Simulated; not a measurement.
# CaC2 (C2/c): F_C, q = +1

Aim: the structure, spin and electronic states of F_C in CaC2 (C2/c) with charge +1. The model is a cell of 96 host atoms with 1 C taken out and 1 F put in.

Program: an electronic-structure code. Level of theory: plane-wave PAW DFT, LDA; relaxation and single points of a defect supercell at fixed charge in a uniform background. Results are calculated unless marked as measured.

### 1. Set-up

The cell holds 96 atoms: 32 Ca, 63 C and 1 F. Its edges and angles: a = 12.844 Å, b = 10.272 Å, c = 14.411 Å, α = 99.7°, β = 105.6°, γ = 51.3°. It derives from CaC2 (space group C2/c). Nearest the centre at fractional (0.642, 0.430, 0.469): F62 at 0.00 Å, C90 at 1.25 Å, Ca4 at 2.51 Å, Ca51 at 2.57 Å, Ca50 at 2.68 Å, Ca78 at 2.78 Å, Ca77 at 3.03 Å, C44 at 3.24 Å. The cell carries charge +1.

The host's dielectric constants go in as inputs: principal values (3.92, 4.40, 4.47) for the electrons alone, principal values (8.51, 8.80, 9.54) with the ions, computed on the host (DFPT, LDA).

The cell's shortest repeat is 10.3 Å.

### 2. Relaxing the atoms, LDA

The atoms start from small random displacements. Forces are taken at the zone centre alone. The cell holds 1 electron fewer than the neutral one, with a uniform background that keeps it neutral on the whole.

File qp1.relax/input.yaml:

```yaml
crystal:
  lattice:
    - [6.42145824, 0.0, 0.0948759]
    - [6.42145824, 8.01689808, 0.0948759]
    - [-2.03853787, 0.0, 6.91109613]
  atoms:
    - { symbol: Ca, position: [0.08359994, 0.91640006, 0.75] }
    - { symbol: Ca, position: [0.33359994, 0.16640006, 0.75] }
    - { symbol: Ca, position: [0.58359994, 0.41640006, 0.75] }
    - { symbol: Ca, position: [0.83359994, 0.66640006, 0.75] }
    - { symbol: Ca, position: [0.16640006, 0.33359994, 0.25] }
    - { symbol: Ca, position: [0.41640006, 0.58359994, 0.25] }
    - { symbol: Ca, position: [0.66640006, 0.83359994, 0.25] }
    - { symbol: Ca, position: [0.91640006, 0.08359994, 0.25] }
    - { symbol: C, position: [0.10607376, 0.68032536, 0.56119787] }
    - { symbol: C, position: [0.35607376, 0.93032536, 0.56119787] }
    - { symbol: C, position: [0.60607376, 0.18032536, 0.56119787] }
    - { symbol: C, position: [0.85607376, 0.43032536, 0.56119787] }
    - { symbol: C, position: [0.03327553, 0.18032536, 0.93880213] }
    - { symbol: C, position: [0.28327553, 0.43032536, 0.93880213] }
    - { symbol: C, position: [0.53327553, 0.68032536, 0.93880213] }
    - { symbol: C, position: [0.78327553, 0.93032536, 0.93880213] }
    - { symbol: C, position: [0.21672447, 0.06967464, 0.06119787] }
    - { symbol: C, position: [0.46672447, 0.31967464, 0.06119787] }
    - { symbol: C, position: [0.71672447, 0.56967464, 0.06119787] }
    - { symbol: C, position: [0.96672447, 0.81967464, 0.06119787] }
    - { symbol: C, position: [0.14392624, 0.56967464, 0.43880213] }
    - { symbol: C, position: [0.39392624, 0.81967464, 0.43880213] }
    - { symbol: C, position: [0.64392624, 0.06967464, 0.43880213] }
    - { symbol: C, position: [0.89392624, 0.31967464, 0.43880213] }
  supercell: [2, 1, 2]
  defects: [{ substitution: { at: 61, symbol: F } }]
total_charge: 1
basis:
  ecutwfc: 420
  xc_grid: 2
hamiltonian:
  xc: lda
kpoints:
  mp_grid: { grid: [1, 1, 1] }
scf:
  occupations: { method: fixed }
  max_iter: 80
output:
  forces: true
  charged_corrections:
    epsilon: [[3.98, 0.0, 0.16], [0.0, 4.47, 0.0], [0.16, 0.0, 4.34]]
    static_epsilon: [[8.94, 0.0, -0.29], [0.0, 8.51, 0.0], [-0.29, 0.0, 9.4]]
relax:
  f_tol: 0.02
  max_steps: 80
  random_displacement: { seed: 6406 }
checkpoint:
  write: "../qp1.relax.run"
  compress: false
  write_wavefunctions: true
  write_every: 100000
```

Run with:

```console
$ dft run input.yaml --threads 4 --pin off --max-ram 6594MiB --backend cpu --events-out ev --progress --plain --runs-dir out
```

Numbers of over 12 decimals in the logs are rounded to 6 here.

Output:

```text
[... repeated set-up lines and file paths are left out, and long positions are rounded to six places ...]
Engine: dft, aarch64-unknown-linux-gnu
Pseudopotentials: kind: paw
Pseudopotential: Ca, paw, valence charge 10, recommended cutoff 420 eV (normal), Ca.paw
Pseudopotential: C, paw, valence charge 4, recommended cutoff 420 eV (normal), C.paw
Pseudopotential: F, paw, valence charge 7, recommended cutoff 420 eV (normal), F.paw
Functional definition: SPW92
  exchange = slater_x
  correlation = pw_c
Crystal: 96 atoms, lattice volume = 1429.340 Å³
Basis set: ecut = 420 eV, 27923 PW (Γ), exchange–correlation on 180×144×200 points (8 copies of the dense FFT grid, shifted against one another)
Bands: 385, of which v1, the nominal top of the filled ones, is band 289 counted from 1 (288 counted from 0)
Symmetry: 1 space group operations
k-points: 1
Non-local potential: Ca, projectors of the file, l = 0: 3, l = 1: 2, l = 2: 2
Non-local potential: C, projectors of the file, l = 0: 2, l = 1: 2, l = 2: 1
Non-local potential: F, projectors of the file, l = 0: 2, l = 1: 2, l = 2: 1
PAW form: soft (Blöchl's): semilocal exchange-correlation on the pseudo side does not see the compensation charge
PAW frozen core: Ca, regenerated for the run's functional, and the local potential with it (the file was generated under x = pbe(κ = 0.804, μ = 0.219515), c = pbe(β = 0.066725))
PAW frozen core: C, regenerated for the run's functional, and the local potential with it (the file was generated under x = pbe(κ = 0.804, μ = 0.219515), c = pbe(β = 0.066725))
PAW frozen core: F, regenerated for the run's functional, and the local potential with it (the file was generated under x = pbe(κ = 0.804, μ = 0.219515), c = pbe(β = 0.066725))
PAW one-centre angular grid: Ca, 110 points (default); XC on 64 Gauss nodes
PAW one-centre angular grid: C, 110 points (default); XC on 64 Gauss nodes
PAW one-centre angular grid: F, 110 points (default); XC on 64 Gauss nodes
Initial density: superposition of atomic densities (neutral atoms scaled as one to the charged cell's electrons: chi_scale 0, normalization atom), corrected by the library's trained network
Initial wavefunctions: pseudopotential atomic-orbital guess
Functional: x = slater, c = lda
SCF iter   1: F=—  HF=-72816.519373 eV  |F-HF|=—  |Δ(HF+E_count)|=         —  Δρ=1.48e-2  dr2=8.96e0  ethr=1.77e-3  ⟨swp⟩=5.0  Hψ=1218  notcnv=0  defer=94
preconditioner: auto → Resta (q_TF=auto, 2.346 Å⁻¹)  ε∞=3.2  [insulator: Δε(μ)=0.311 eV  Ē_g=15.070 eV  n_scr=306 (ndim 8)  ℏωp=22.2 eV  f_vac=0.000  ε∞_Penn≈3.2]
SCF iter   2: F=—  HF=-72817.482748 eV  |F-HF|=—  |Δ(HF+E_count)|=   9.63e-1  Δρ=2.73e-2  dr2=3.10e1  ethr=1.55e-3  ⟨swp⟩=3.0  Hψ=653  notcnv=0  defer=94  recentre
SCF iter   3: F=—  HF=-72815.713993 eV  |F-HF|=—  |Δ(HF+E_count)|=    1.77e0  Δρ=9.61e-3  dr2=2.14e0  ethr=1.55e-3  ⟨swp⟩=3.0  Hψ=655  notcnv=0  defer=94
SCF iter   4: F=—  HF=-72815.712941 eV  |F-HF|=—  |Δ(HF+E_count)|=   1.05e-3  Δρ=1.59e-2  dr2=1.92e0  ethr=3.70e-4  ⟨swp⟩=3.0  Hψ=522  notcnv=0  defer=94
SCF iter   5: F=—  HF=-72815.566270 eV  |F-HF|=—  |Δ(HF+E_count)|=   1.47e-1  Δρ=1.41e-2  dr2=1.53e0  ethr=3.32e-4  ⟨swp⟩=2.0  Hψ=394  notcnv=0  defer=87
SCF iter   6: F=—  HF=-72815.490939 eV  |F-HF|=—  |Δ(HF+E_count)|=   7.53e-2  Δρ=1.22e-2  dr2=1.19e0  ethr=2.64e-4  ⟨swp⟩=2.0  Hψ=299  notcnv=0  defer=87
SCF iter   7: F=—  HF=-72815.859605 eV  |F-HF|=—  |Δ(HF+E_count)|=   3.69e-1  Δρ=1.51e-2  dr2=1.68e0  ethr=2.07e-4  ⟨swp⟩=3.0  Hψ=558  notcnv=0  defer=94
SCF iter   8: F=—  HF=-72815.770790 eV  |F-HF|=—  |Δ(HF+E_count)|=   8.88e-2  Δρ=1.38e-2  dr2=1.42e0  ethr=2.07e-4  ⟨swp⟩=2.0  Hψ=394  notcnv=0  defer=91
SCF iter   9: F=—  HF=-72815.561404 eV  |F-HF|=—  |Δ(HF+E_count)|=   2.09e-1  Δρ=1.05e-2  dr2=8.54e-1  ethr=2.07e-4  ⟨swp⟩=2.0  Hψ=425  notcnv=0  defer=87
SCF iter  10: F=—  HF=-72815.459126 eV  |F-HF|=—  |Δ(HF+E_count)|=   1.02e-1  Δρ=1.28e-2  dr2=1.24e0  ethr=1.48e-4  ⟨swp⟩=2.0  Hψ=426  notcnv=0  defer=88
[...]
SCF iter  74: F=—  HF=-72815.440874 eV  |F-HF|=—  |Δ(HF+E_count)|=   1.18e-3  Δρ=8.13e-3  dr2=5.09e-1  ethr=8.60e-5  ⟨swp⟩=1.0  Hψ=298  notcnv=0  defer=87
SCF iter  75: F=—  HF=-72815.441875 eV  |F-HF|=—  |Δ(HF+E_count)|=   1.00e-3  Δρ=8.81e-3  dr2=6.00e-1  ethr=8.60e-5  ⟨swp⟩=1.0  Hψ=298  notcnv=0  defer=87
SCF iter  76: F=—  HF=-72815.442829 eV  |F-HF|=—  |Δ(HF+E_count)|=   9.54e-4  Δρ=9.04e-3  dr2=6.28e-1  ethr=8.60e-5  ⟨swp⟩=1.0  Hψ=298  notcnv=0  defer=87
SCF iter  77: F=—  HF=-72815.443159 eV  |F-HF|=—  |Δ(HF+E_count)|=   3.30e-4  Δρ=9.29e-3  dr2=6.58e-1  ethr=8.60e-5  ⟨swp⟩=1.0  Hψ=298  notcnv=0  defer=87
SCF iter  78: F=—  HF=-72815.447130 eV  |F-HF|=—  |Δ(HF+E_count)|=   3.97e-3  Δρ=9.78e-3  dr2=7.14e-1  ethr=8.60e-5  ⟨swp⟩=1.0  Hψ=687  notcnv=0
SCF iter  79: F=—  HF=-72815.444271 eV  |F-HF|=—  |Δ(HF+E_count)|=   2.86e-3  Δρ=1.11e-2  dr2=8.88e-1  ethr=8.60e-5  ⟨swp⟩=1.0  Hψ=687  notcnv=0
SCF iter  80: F=—  HF=-72815.441166 eV  |F-HF|=—  |Δ(HF+E_count)|=   3.10e-3  Δρ=1.18e-2  dr2=1.08e0  ethr=8.60e-5  ⟨swp⟩=1.0  Hψ=687  notcnv=0
Error: did not converge after 80 iterations: dr2 = 1.08e0 (threshold 1.00e-5), under the density mixer `msr1`, which `scf.mixing.algorithm: auto` chose by the deck's other keys (type `scf.mixing.algorithm: msr1` to keep it); [...]
```

The job ended after 93 s (4 threads of Arm Neoverse N1, shared host; peak memory 1.6 GiB).

Residual by cycle:

cycle, log10 residual and a bar from the least value:
```
        1        1.0 ##############################
        8        0.2 ###########
       15       -0.3 
       23       -0.3 
       30        0.1 #########
       37        0.1 #########
       44       -0.3 
       51        0.1 #########
       58       -0.3 
       66        0.1 #########
       73       -0.3 
       80        0.0 ########
```

No converged result was reached; the numbers in the log don't describe the system.

After 80 cycles the residual stands at 1.1, against 1.2 at cycle 41 and a least value of 0.50. The cap of 80 cycles in the input ended the loop.

The program's message: “Error: did not converge after 80 iterations: dr2 = 1.08e0 (threshold 1.00e-5), under the density mixer `msr1`, which `scf.mixing.algorithm: auto` chose by the deck's other keys (type `scf.mixing.algor …”

### 3. Relaxing the atoms

The atoms start from small random displacements. Forces are taken at the zone centre alone. The cell holds 1 electron fewer than the neutral one, with a uniform background that keeps it neutral on the whole.

The mend: a small smearing, so that levels that cross can share an electron.

qp1.relax_smeared/input.yaml, as its differences from qp1.relax/input.yaml of step 2:

```diff
@@ -41,3 +41,3 @@
 scf:
-  occupations: { method: fixed }
+  occupations: { method: fermi_dirac, width: 0.01 }
   max_iter: 80
@@ -53,3 +53,3 @@
 checkpoint:
-  write: "../qp1.relax.run"
+  write: "../qp1.relax_smeared.run"
   compress: false
```

Output:

```text
[...]
Crystal: 96 atoms, lattice volume = 1429.340 Å³
Basis set: ecut = 420 eV, 27923 PW (Γ), exchange–correlation on 180×144×200 points (8 copies of the dense FFT grid, shifted against one another)
Bands: 385, of which v1, the nominal top of the filled ones, is band 289 counted from 1 (288 counted from 0)
Symmetry: 1 space group operations
k-points: 1
[...]
SCF iter   1: F=—  HF=-72816.508457 eV  |F-HF|=—  |Δ(HF+E_count)|=         —  Δρ=1.49e-2  dr2=9.00e0  ethr=1.77e-3  ⟨swp⟩=6.0  Hψ=1663  notcnv=0  defer=56
[...]
SCF iter  13: F=-72815.466483 eV  HF=-72815.466486 eV  |F-HF|=3.02e-6  |Δ(HF+E_count)|=   2.87e-6  Δρ=2.71e-5  dr2=5.66e-6  ethr=1.73e-9  ⟨swp⟩=3.0  Hψ=1071  notcnv=0
SCF 1 converged in 13 iterations: F = -72815.466483 eV  dr2 = 5.66e-6
[...]
relax step   1: F+E_penalty+E_count = -72815.46648279 eV  Δ(F+E_penalty+E_count) = +0.000e0 eV  max|allowed force component| = 6.862e0 eV/Å  Δτ_max = 0.0000 Å  (13 SCF iters, dr2 threshold 1.00e-5 eV, accepted)
[... the SCF cycles and remarks between the steps are left out from here to the last step ...]
relax step   2: F+E_penalty+E_count = -72821.39284856 eV  Δ(F+E_penalty+E_count) = -5.926e0 eV  max|allowed force component| = 1.696e0 eV/Å  Δτ_max = 0.1939 Å  (12 SCF iters, dr2 threshold 1.00e-4 eV, accepted)
relax step   3: F+E_penalty+E_count = -72821.86329668 eV  Δ(F+E_penalty+E_count) = -4.704e-1 eV  max|allowed force component| = 9.207e-1 eV/Å  Δτ_max = 0.1619 Å  (10 SCF iters, dr2 threshold 1.00e-4 eV, accepted)
relax step   4: F+E_penalty+E_count = -72821.98729343 eV  Δ(F+E_penalty+E_count) = -1.240e-1 eV  max|allowed force component| = 1.519e-1 eV/Å  Δτ_max = 0.2000 Å  (11 SCF iters, dr2 threshold 5.30e-5 eV, accepted)
relax step   5: F+E_penalty+E_count = -72822.00396769 eV  Δ(F+E_penalty+E_count) = -1.667e-2 eV  max|allowed force component| = 5.040e-2 eV/Å  Δτ_max = 0.0427 Å  (10 SCF iters, dr2 threshold 1.44e-6 eV, accepted)
relax step   6: F+E_penalty+E_count = -72822.00809785 eV  Δ(F+E_penalty+E_count) = -4.130e-3 eV  max|allowed force component| = 7.880e-2 eV/Å  Δτ_max = 0.0806 Å  (11 SCF iters, accepted)
relax step   7: F+E_penalty+E_count = -72822.01013847 eV  Δ(F+E_penalty+E_count) = -2.041e-3 eV  max|allowed force component| = 1.534e-2 eV/Å  Δτ_max = 0.0273 Å  (9 SCF iters, dr2 threshold 6.84e-7 eV, accepted)
iter 1 solved again at ethr=5.87e-11 eV; its pass at ethr=3.10e-3 eV (dr2=3.39e-7 eV) is discarded
[...]
SCF iter   6: F=-72822.010139 eV  HF=-72822.010139 eV  |F-HF|=9.56e-9  |Δ(HF+E_count)|=   6.64e-9  Δρ=3.85e-7  dr2=1.08e-8  ethr=6.31e-12  ⟨swp⟩=1.0  Hψ=945  notcnv=0
SCF 8 converged in 6 iterations: F = -72822.010139 eV  dr2 = 1.08e-8
relax step   8: F+E_penalty+E_count = -72822.01013854 eV  Δ(F+E_penalty+E_count) = -7.094e-8 eV  max|allowed force component| = 1.539e-2 eV/Å  Δτ_max = 0.0000 Å  (6 SCF iters, accepted)
NSCF: frozen V_eff on 1 k-points
the band table was solved once a step of the walk had ended and its energy, with any forces and stress, was formed, with the checks that follow a solve (1643 applications of the Hamiltonian). They found nothing against the state; [...]
SCF converged after 6 iterations
Free energy (F): -72822.010139 eV
[...]
Internal energy: -72821.985350 eV  (E = F + TS)
E sigma→0 (E₀):  -72821.997744 eV
Entropy (-TS):   -0.024789 eV (-0.258 meV/atom)
Fermi energy:    5.667038 eV
[...]
--- Forces (eV/Å), atoms counted from 1 ---
  atom   1  Ca    -0.00060449    -0.00123644    -0.00643828
  atom   2  Ca     0.00702945    -0.00077011     0.00694296
  [... 1 atom left out ...]
  atom   4  Ca    -0.00162966     0.00381738     0.00351415
  [... 7 atoms left out ...]
  atom  12  C     -0.00156314     0.00451727     0.00144143
  [... 30 atoms left out ...]
  atom  43  C      0.00408759     0.00198243    -0.00107821
  atom  44  C      0.00347259     0.00795276    -0.00297553
  [... 5 atoms left out ...]
  atom  50  Ca     0.00632852    -0.00192774    -0.00622533
  atom  51  Ca    -0.01538697     0.00022326     0.00135788
  [... 10 atoms left out ...]
  atom  62  F     -0.00496810     0.00453948    -0.00475503
  [... 14 atoms left out ...]
  atom  77  Ca    -0.00318637    -0.00785710     0.00408233
  atom  78  Ca     0.00001003     0.00337670     0.00035173
  [... 11 atoms left out ...]
  atom  90  C     -0.00535989    -0.00383855     0.00415857
  [... 6 atoms left out ...]
  max |Σ_I F_I| component: 1.46e-4 eV/Å
--- Charged-cell corrections in eV (Makov–Payne, q = +1.000 e, ε = [[8.940, 0.000, -0.290], [0.000, 8.510, 0.000], [-0.290, 0.000, 9.400]]) ---
  F (periodic)     = -72822.010139  (uncorrected; the corrections below are reported, never added to it)
  E_corr1          = +0.198216  (monopole, q²α_M/2ε̄L, of the cell on which ε is isotropic)
  F Makov-Payne    = -72821.811922  (F + E_corr1; no measured alignment; for a localised charge, not one spread in a band: unchecked)
  no potential alignment in this run, which stands beside a crystal: run the host's input off dft write-host-input, and read the two finished runs by dft place-levels (neither reads a slab, a wire or a sheet, whose cell leaves a vacuum)
--- Band table (eV) ---
[...]
--- Relaxed structure (8 steps of the walk, 8 accepted, 0 SCFs on fresh bases) ---
  F+E_penalty+E_count = -72822.01013854 eV   max|allowed force component| = 1.539e-2 eV/Å
  atoms:
    - { symbol: Ca, position: [0.040362, 0.917570, 0.377032] }
    - { symbol: Ca, position: [0.168227, 0.165728, 0.378360] }
    [... 1 atom left out ...]
    - { symbol: Ca, position: [0.404149, 0.679291, 0.369949] }
    [... 7 atoms left out ...]
    - { symbol: C, position: [0.434860, 0.428728, 0.284422] }
    [... 30 atoms left out ...]
    - { symbol: C, position: [0.364657, 0.562911, 0.527758] }
    - { symbol: C, position: [0.490497, 0.806889, 0.527028] }
    [... 5 atoms left out ...]
    - { symbol: Ca, position: [0.665287, 0.161158, 0.376168] }
    - { symbol: Ca, position: [0.797864, 0.419535, 0.366796] }
    [... 10 atoms left out ...]
    - { symbol: F, position: [0.648331, 0.435666, 0.450384] }
    [... 14 atoms left out ...]
    - { symbol: Ca, position: [0.580334, 0.327400, 0.629924] }
    - { symbol: Ca, position: [0.714742, 0.586263, 0.631323] }
    [... 11 atoms left out ...]
    - { symbol: C, position: [0.723694, 0.331331, 0.529965] }
    [... 6 atoms left out ...]
```

Run time: 3.3 min. Hardware: 4 threads; peak memory 1.8 GiB; 13 min of CPU time.

Relaxation path:

| step | energy less that of the first step (eV) | largest force component (eV/Å) |
| --- | --- | --- |
| 1 | 0.0000 | 6.8620 |
| 2 | -5.9264 | 1.6960 |
| 3 | -6.3968 | 0.9207 |
| 4 | -6.5208 | 0.1519 |
| 5 | -6.5375 | 0.0504 |
| 6 | -6.5416 | 0.0788 |
| 7 | -6.5437 | 0.0153 |
| 8 | -6.5437 | 0.0154 |

The atoms that moved most (Å, from the sites as typed, ahead of the random displacement, the mean shift of all atoms taken out):

| atom | dx | dy | dz | length |
| --- | --- | --- | --- | --- |
| F62 | 0.194 | 0.042 | -0.267 | 0.333 |
| Ca51 | 0.128 | 0.024 | -0.118 | 0.176 |
| Ca4 | -0.063 | 0.103 | -0.077 | 0.143 |
| C13 | -0.123 | 0.058 | 0.040 | 0.142 |
| Ca77 | -0.100 | -0.051 | 0.061 | 0.128 |
| C44 | 0.020 | -0.103 | -0.055 | 0.119 |
| Ca78 | 0.072 | 0.021 | 0.083 | 0.111 |
| C90 | -0.050 | 0.093 | -0.016 | 0.107 |

The largest force component ends at 0.0154 eV/Å, within the tolerance of 0.02 eV/Å. The energy fell by 6.54 eV, counted from the randomly displaced start.

Neighbours of F62 at the end:

| atom | distance (Å) |
| --- | --- |
| C90 | 1.386 |
| Ca51 | 2.438 |
| Ca4 | 2.579 |
| Ca50 | 2.736 |
| Ca78 | 3.003 |
| C12 | 3.147 |
| C44 | 3.161 |
| C57 | 3.183 |
| C59 | 3.202 |

(Part 1 of 2 ends here.)

[Logs are printed without paths, hosts, clocks, repeated set-up lines and the standing remarks that a program may print on its own settings, such as how far it seeks lower states.]

[Hosts, paths, dates, database ids (printed as entryN), source tags and the programs' standing remarks are cut or masked in the printed files.]

[A defect's name tells the site on which it was built; relaxed atoms can leave that site.]

[For some hosts the program warned that the k-mesh of the response run may be too coarse for force constants and the static dielectric constant; such warnings are not shown here.]
